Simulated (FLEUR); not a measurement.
## EuO: which magnetic order is lowest

Aim: find out whether EuO carries moments, and which collinear order costs least.

Main program and level: FLEUR MaX-R8.1; LDA (VWN) with U = 6.7 eV, J = 0.7 eV on Eu f; all-electron FLAPW, Dirac cores, scalar-relativistic bands.

### Step 1. The structure

Symmetry: Fm-3m, No. 225, cubic system. The conventional cell has a = 5.144 Å, b = 5.144 Å, c = 5.144 Å, α = 90.00°, β = 90.00°, γ = 90.00°. Nearest to Eu lie 6 O at 2.57 Å. O has 6 Eu at 2.57 Å nearest. Farther neighbours and most contacts between anions are not listed.

Coordinates:

```xyz
2
Lattice="0.0000 2.5720 2.5720 2.5720 0.0000 2.5720 2.5720 2.5720 0.0000" Properties=species:S:1:pos:R:3 pbc="T T T"
Eu    0.0000    0.0000    0.0000
O     2.5720    2.5720    2.5720
```

### Step 2. Order 1, typed as ferro +

The parallel start comes first: it shows whether parallel moments hold. The U counters the self-interaction that shrinks the moments of a localised shell.

The file n_mmp_mat seeds the f occupations with whole cubic orbitals by Hund's first rule, so that the U acts from the first pass. inpgen writes inp.xml from crystal.txt; cutoffs, mixing, functional, smearing and local orbitals are then set in the file. The k list default-1 (kpts.xml, not shown) is a Γ-centred 8×8×8 mesh; where the ranks do not divide the number of points, some are split in two of half the weight.

The input, inp.xml:

```
<?xml version="1.0" encoding="UTF-8" standalone="no"?>
<fleurInput fleurInputVersion="0.39">
   <comment>
      EuO
   </comment>
   <calculationSetup>
      <cutoffs Kmax="3.6" Gmax="10.8" GmaxXC="10.8" numbands="0"/>
      <scfLoop itmax="130" minDistance="0.0001" maxIterBroyd="15" imix="Anderson" alpha="0.05" precondParam="0.0" spinf="2.0" sdNocoIR="T"/>
      <coreElectrons ctail="T" frcor="F" kcrel="0" coretail_lmax="0"/>
      <xcFunctional name="vwn" relativisticCorrections="F"/>
      <magnetism jspins="2"/>
      <soc l_soc="F" theta="0.0" phi="0.0" spav="F"/>
      <expertModes spex="0" secvar="F"/>
      <geometryOptimization l_f="F" forcealpha="1.0" forcemix="BFGS" epsdisp="0.00001" epsforce="0.00001"/>
      <ldaU l_linMix="F" mixParam="0.05" spinf="1.0"/>
   </calculationSetup>
   <cell>
      <bzIntegration valenceElectrons="23.0" mode="hist" fermiSmearingEnergy="0.00110248">
         <kPointListSelection listName="default-1"/>
         <xi:include xmlns:xi="http://www.w3.org/2001/XInclude" href="kpts.xml"> </xi:include>
      </bzIntegration>
      <xi:include xmlns:xi="http://www.w3.org/2001/XInclude" href="sym.xml"> </xi:include>
      <bulkLattice scale="1.0">
         <bravaisMatrix>
            <row-1>    0.0000000000000000     4.8602811061649698     4.8602811061649698</row-1>
            <row-2>    4.8602811061649698     0.0000000000000000     4.8602811061649698</row-2>
            <row-3>    4.8602811061649698     4.8602811061649698     0.0000000000000000</row-3>
         </bravaisMatrix>
      </bulkLattice>
   </cell>
   <atomSpecies>
      <species name="Europium (7.000" element="Eu" atomicNumber="63">
         <mtSphere radius="2.8" gridPoints="925" logIncrement="0.014"/>
         <atomicCutoffs lmax="10" lnonsphr="8"/>
         <electronConfig flipSpins="F">
            <coreConfig>(1s1/2) (2s1/2) (2p1/2) (2p3/2) (3s1/2) (3p1/2) (3p3/2) (4s1/2) (3d3/2) (3d5/2) (4p1/2) (4p3/2) (4d3/2) (4d5/2)</coreConfig>
            <valenceConfig>(5s1/2) (5p1/2) (5p3/2) (6s1/2) (4f5/2) (4f7/2)</valenceConfig>
            <stateOccupation state="(4f5/2)" spinUp="3.0" spinDown="0.0"/>
            <stateOccupation state="(4f7/2)" spinUp="4.0" spinDown="0.0"/>
         </electronConfig>
         <energyParameters s="6" p="6" d="5" f="4"/>
         <ldaU l="3" U="6.7" J="0.7" l_amf="F"/>
         <lo type="SCLO" l="0" n="5" eDeriv="0"/>
         <lo type="SCLO" l="1" n="5" eDeriv="0"/>
      </species>
      <species name="Oxygen (O)" element="O" atomicNumber="8">
         <mtSphere radius="1.71" gridPoints="565" logIncrement="0.019"/>
         <atomicCutoffs lmax="6" lnonsphr="4"/>
         <electronConfig flipSpins="F">
            <coreConfig>(1s1/2)</coreConfig>
            <valenceConfig>(2s1/2) (2p1/2) (2p3/2)</valenceConfig>
            <stateOccupation state="(2p1/2)" spinUp="0.666667" spinDown="0.666667"/>
            <stateOccupation state="(2p3/2)" spinUp="1.333333" spinDown="1.333333"/>
         </electronConfig>
         <energyParameters s="2" p="2" d="3" f="4"/>
      </species>
   </atomSpecies>
   <atomGroups>
      <atomGroup species="Europium (7.000">
         <relPos label="                   1">.0000000000 .0000000000 .0000000000</relPos>
         <force calculate="T" relaxXYZ="TTT"/>
      </atomGroup>
      <atomGroup species="Oxygen (O)">
         <relPos label="                   2">1.000/2.000 1.000/2.000 1.000/2.000</relPos>
         <force calculate="T" relaxXYZ="TTT"/>
      </atomGroup>
   </atomGroups>
   <output dos="F" band="F" slice="F">
      <bandDOS minEnergy="-.5*Htr" maxEnergy="0.5*Htr" sigma="0.015" storeEVData="T"/>
      <plotting iplot="0" polar="F">
         <plot TwoD="T" vec1="  1.0  0.0  0.0" vec2="  0.0  1.0  0.0" vec3="  0.0  0.0  1.0" zero="  0.0  0.0  0.0" file="plot"/>
      </plotting>
      <moessbauerParams electricFieldGradient="F" isomerShift="F" coreHyperfine="F" valenceHyperfine="F"/>
   </output>
</fleurInput>
```

The input, crystal.txt:

```
EuO
&input film=F cartesian=F /
0.00000000000  2.57195000000  2.57195000000
2.57195000000  0.00000000000  2.57195000000
2.57195000000  2.57195000000  0.00000000000
1.8897261246
1.0 1.0 1.0

2
63 0.00000000000  0.00000000000  0.00000000000 : 7.000
8 0.50000000000  0.50000000000  0.50000000000

&kpt div1=8 div2=8 div3=8 gamma=T /
```

Command:

```bash
> OMP_NUM_THREADS=1 inpgen -f crystal.txt > inpgen.log  # inp.xml is then edited as shown
> OMP_NUM_THREADS=1 mpirun -n 4 fleur_MPI > fleur.log
```

Log:

```text
Welcome to FLEUR        (www.flapw.de)
      MaX-Release 8.1          (www.max-centre.eu)

 ========== k-point set info ==========
 Selected k-point list: default-1
 k-point list type: mesh
 0 x 0 x 0
 Number of k points: 32

 ------------Calculation Setup---------------------------
 Number of MPI-tasks      :            4
 Number of PE/node        :            4
 Number of OMP-threads    :            1
 k-points in parallel     :            4
 pe's per k-point         :            1
 No of k-point loops      :            8
 Eigenvalue solver        :       lapack
 Number of basis functions:          202
 Approximate size of matrices (H+S) per k-point:         0.001 GB
 --------------------------------------------------------
 Iteration:     1   Distance:      19.63750417 me/bohr^3
 Iteration:     2   Distance:      16.04274901 me/bohr^3
 Iteration:     3   Distance:       6.24914491 me/bohr^3
 Iteration:     4   Distance:       5.76367249 me/bohr^3
 Iteration:     5   Distance:       3.44002736 me/bohr^3
 Iteration:     6   Distance:       0.87767385 me/bohr^3
 Iteration:     7   Distance:       0.52149092 me/bohr^3
 Iteration:     8   Distance:       0.49629273 me/bohr^3
 Iteration:     9   Distance:       0.13635936 me/bohr^3
 Iteration:    10   Distance:       0.11471629 me/bohr^3
 Iteration:    11   Distance:       0.04828666 me/bohr^3
 Iteration:    12   Distance:       0.01266022 me/bohr^3
 Iteration:    13   Distance:       0.01141766 me/bohr^3
 Iteration:    14   Distance:       0.00117894 me/bohr^3
 Iteration:    15   Distance:       0.00066625 me/bohr^3
 Iteration:    16   Distance:       0.00054074 me/bohr^3
 Iteration:    17   Distance:       0.00017677 me/bohr^3
 Iteration:    18   Distance:       0.00004193 me/bohr^3

 ********************************************************************
 Run finished successfully
 Stop message:
   all done
 ********************************************************************

--- out.xml (last complete iteration) ---
<iteration numberForCurrentRun="   18" overallNumber="   18">
         [... left out ...]
         <bandgap value="0.1787600711" units="eV"/>
         <sumValenceSingleParticleEnergies value="-1.8392866514" units="Htr"/>
         <FermiEnergy value="0.2999387443" units="Htr"/>
         <valenceDensity>
            <mtCharges spin="1">
               <mtCharge atomType="1" total="11.1192489" s="1.0483229" p="2.9495645" d="0.2350173" f="6.8772178"/>
               <mtCharge atomType="2" total="2.6466934" s="0.8222716" p="1.8196855" d="0.0039658" f="0.0006450"/>
            </mtCharges>
            <mtCharges spin="2">
               <mtCharge atomType="1" total="4.1752244" s="1.0398554" p="2.9170054" d="0.1722632" f="0.0369000"/>
               <mtCharge atomType="2" total="2.7355763" s="0.8282549" p="1.9050942" d="0.0018250" f="0.0003296"/>
            </mtCharges>
            <spinDependentCharge spin="1" total="15.0000000" interstitial="1.2340577" mtSpheres="13.7659423"/>
            <spinDependentCharge spin="2" total="8.0000000" interstitial="1.0891993" mtSpheres="6.9108007"/>
            <totalCharge value="23.0000000000"/>
         </valenceDensity>
         [... left out ...]
         <allElectronCharges>
            <spinDependentCharge spin="1" total="39.0000000" interstitial="1.2340669" mtSpheres="37.7659331"/>
            <spinDependentCharge spin="2" total="32.0000000" interstitial="1.0892106" mtSpheres="30.9107894"/>
            <totalCharge value="70.9999999917"/>
         </allElectronCharges>
         <magneticMomentsInMTSpheres units="muBohr">
            <globalMagMoment atomType="1" vec="0.00000   0.00000   6.94403"/>
            <localMagMoment atomType="1" vec="0.00000   0.00000   6.94403"/>
            <globalMagMoment atomType="2" vec="0.00000   0.00000  -0.08888"/>
            <localMagMoment atomType="2" vec="0.00000   0.00000  -0.08888"/>
         </magneticMomentsInMTSpheres>
         <moessbauerParams unitsHFF="kG" unitsIS="e/bohr^3" unitsEFG="Htr/bohr^2">
         </moessbauerParams>
         <totalEnergy value="   -10920.0447436158" units="Htr">
            <sumOfEigenvalues value="    -6701.9887072910">
               <coreElectrons value="-6700.1494206396"/>
               <valenceElectrons value="-1.8392866514"/>
            </sumOfEigenvalues>
            <densityCoulombPotentialIntegral value="-18241.6466037299"/>
            <densityEffectivePotentialIntegral value="-18565.9044585321"/>
            <chargeDenXCDenIntegral value="-244.4288725226"/>
            <FockExchangeEnergyValence value="0.0000000000"/>
            <FockExchangeEnergyCore value="0.0000000000"/>
            <atomTypeDependentContributions atomType="1">
               <electronNucleiInteractionDifferentMTs value="13300.1464823149"/>
               <MadelungTerm value="-28.2173441781"/>
            </atomTypeDependentContributions>
            <atomTypeDependentContributions atomType="2">
               <electronNucleiInteractionDifferentMTs value="88.2027197378"/>
               <MadelungTerm value="-2.8867170912"/>
            </atomTypeDependentContributions>
            <dftUCorrection value="-0.7449428527"/>
            <tkbTimesEntropy value="0.0000030953"/>
            <freeEnergy value="-10920.0447467111"/>
            <extrapolationTo0K value="-10920.0447451634"/>
         </totalEnergy>
         <ldaUDensityMatrix>
            <densityMatrixFor spin="1" atomType="1" uIndex="1" l="3" U="6.70000000" J="0.70000000">
               (+0.98443,+0.00000) (+0.00000,+0.00000) (+0.00000,+0.00000) (+0.00000,+0.00000) (+0.00098,+0.00000) (+0.00000,+0.00000) (+0.00000,+0.00000)
               (+0.00000,+0.00000) (+0.97766,+0.00000) (+0.00000,+0.00000) (+0.00000,+0.00000) (+0.00000,+0.00000) (+0.00551,+0.00000) (+0.00000,+0.00000)
               (+0.00000,+0.00000) (+0.00000,+0.00000) (+0.98393,+0.00000) (+0.00000,+0.00000) (+0.00000,+0.00000) (+0.00000,+0.00000) (+0.00098,+0.00000)
               (+0.00000,+0.00000) (+0.00000,+0.00000) (+0.00000,+0.00000) (+0.98519,+0.00000) (+0.00000,+0.00000) (+0.00000,+0.00000) (+0.00000,+0.00000)
               (+0.00098,+0.00000) (+0.00000,+0.00000) (+0.00000,+0.00000) (+0.00000,+0.00000) (+0.98393,+0.00000) (+0.00000,+0.00000) (+0.00000,+0.00000)
               (+0.00000,+0.00000) (+0.00551,+0.00000) (+0.00000,+0.00000) (+0.00000,+0.00000) (+0.00000,+0.00000) (+0.97766,+0.00000) (+0.00000,+0.00000)
               (+0.00000,+0.00000) (+0.00000,+0.00000) (+0.00098,+0.00000) (+0.00000,+0.00000) (+0.00000,+0.00000) (+0.00000,+0.00000) (+0.98443,+0.00000)
            </densityMatrixFor>
            <densityMatrixFor spin="2" atomType="1" uIndex="1" l="3" U="6.70000000" J="0.70000000">
               (+0.00699,+0.00000) (+0.00000,+0.00000) (+0.00000,+0.00000) (+0.00000,+0.00000) (+0.00331,+0.00000) (+0.00000,+0.00000) (+0.00000,+0.00000)
               (+0.00000,+0.00000) (+0.00141,+0.00000) (+0.00000,+0.00000) (+0.00000,+0.00000) (+0.00000,+0.00000) (+0.00130,+0.00000) (+0.00000,+0.00000)
               (+0.00000,+0.00000) (+0.00000,+0.00000) (+0.00528,+0.00000) (+0.00000,+0.00000) (+0.00000,+0.00000) (+0.00000,+0.00000) (+0.00331,+0.00000)
               (+0.00000,+0.00000) (+0.00000,+0.00000) (+0.00000,+0.00000) (+0.00955,+0.00000) (+0.00000,+0.00000) (+0.00000,+0.00000) (+0.00000,+0.00000)
               (+0.00331,+0.00000) (+0.00000,+0.00000) (+0.00000,+0.00000) (+0.00000,+0.00000) (+0.00528,+0.00000) (+0.00000,+0.00000) (+0.00000,+0.00000)
               (+0.00000,+0.00000) (+0.00130,+0.00000) (+0.00000,+0.00000) (+0.00000,+0.00000) (+0.00000,+0.00000) (+0.00141,+0.00000) (+0.00000,+0.00000)
               (+0.00000,+0.00000) (+0.00000,+0.00000) (+0.00331,+0.00000) (+0.00000,+0.00000) (+0.00000,+0.00000) (+0.00000,+0.00000) (+0.00699,+0.00000)
            </densityMatrixFor>
         </ldaUDensityMatrix>
         <ldaUDensityMatrixConvergence>
            <distance spin="1" distance="0.000001"/>
            <distance spin="2" distance="0.000000"/>
         </ldaUDensityMatrixConvergence>
         <densityConvergence units="me/bohr^3">
            <chargeDensity spin="1" distance="0.0000247504"/>
            <chargeDensity spin="2" distance="0.0000285869"/>
            <overallChargeDensity distance="0.0000419251"/>
            <spinDensity distance="0.0000331945"/>
         </densityConvergence>
      </iteration>
```

It took 8.8 s on 4 MPI ranks of Arm Neoverse V1, shared host; peak memory 0.2 GiB; 35 s of CPU time.

This step gave:

- free energy: -297149.5554 eV
- program's band gap on this mesh (in a metal only a level spacing): 0.1788 eV
- magnetization: 7 μB
- final state: ferromagnetic, with opposed induced moments
- largest moment: 6.944 μB

After 18 cycles the largest moment stands at 6.94 μB.

[end of part 1 of 3]

[Logs and program files are shortened in this print: banners, set-up blocks, solver, clock and traceback lines can be left out without a mark of their own.]

[Logs are printed without paths, hosts, clocks, repeated set-up lines and the standing remarks that a program may print on its own settings, such as how far it seeks lower states.]

[Hosts, paths, dates, database ids (printed as entryN), source tags and the programs' standing remarks are cut or masked in the printed files.]

[Where a cell is said to come from a database of computed structures, the database is the Materials Project.]
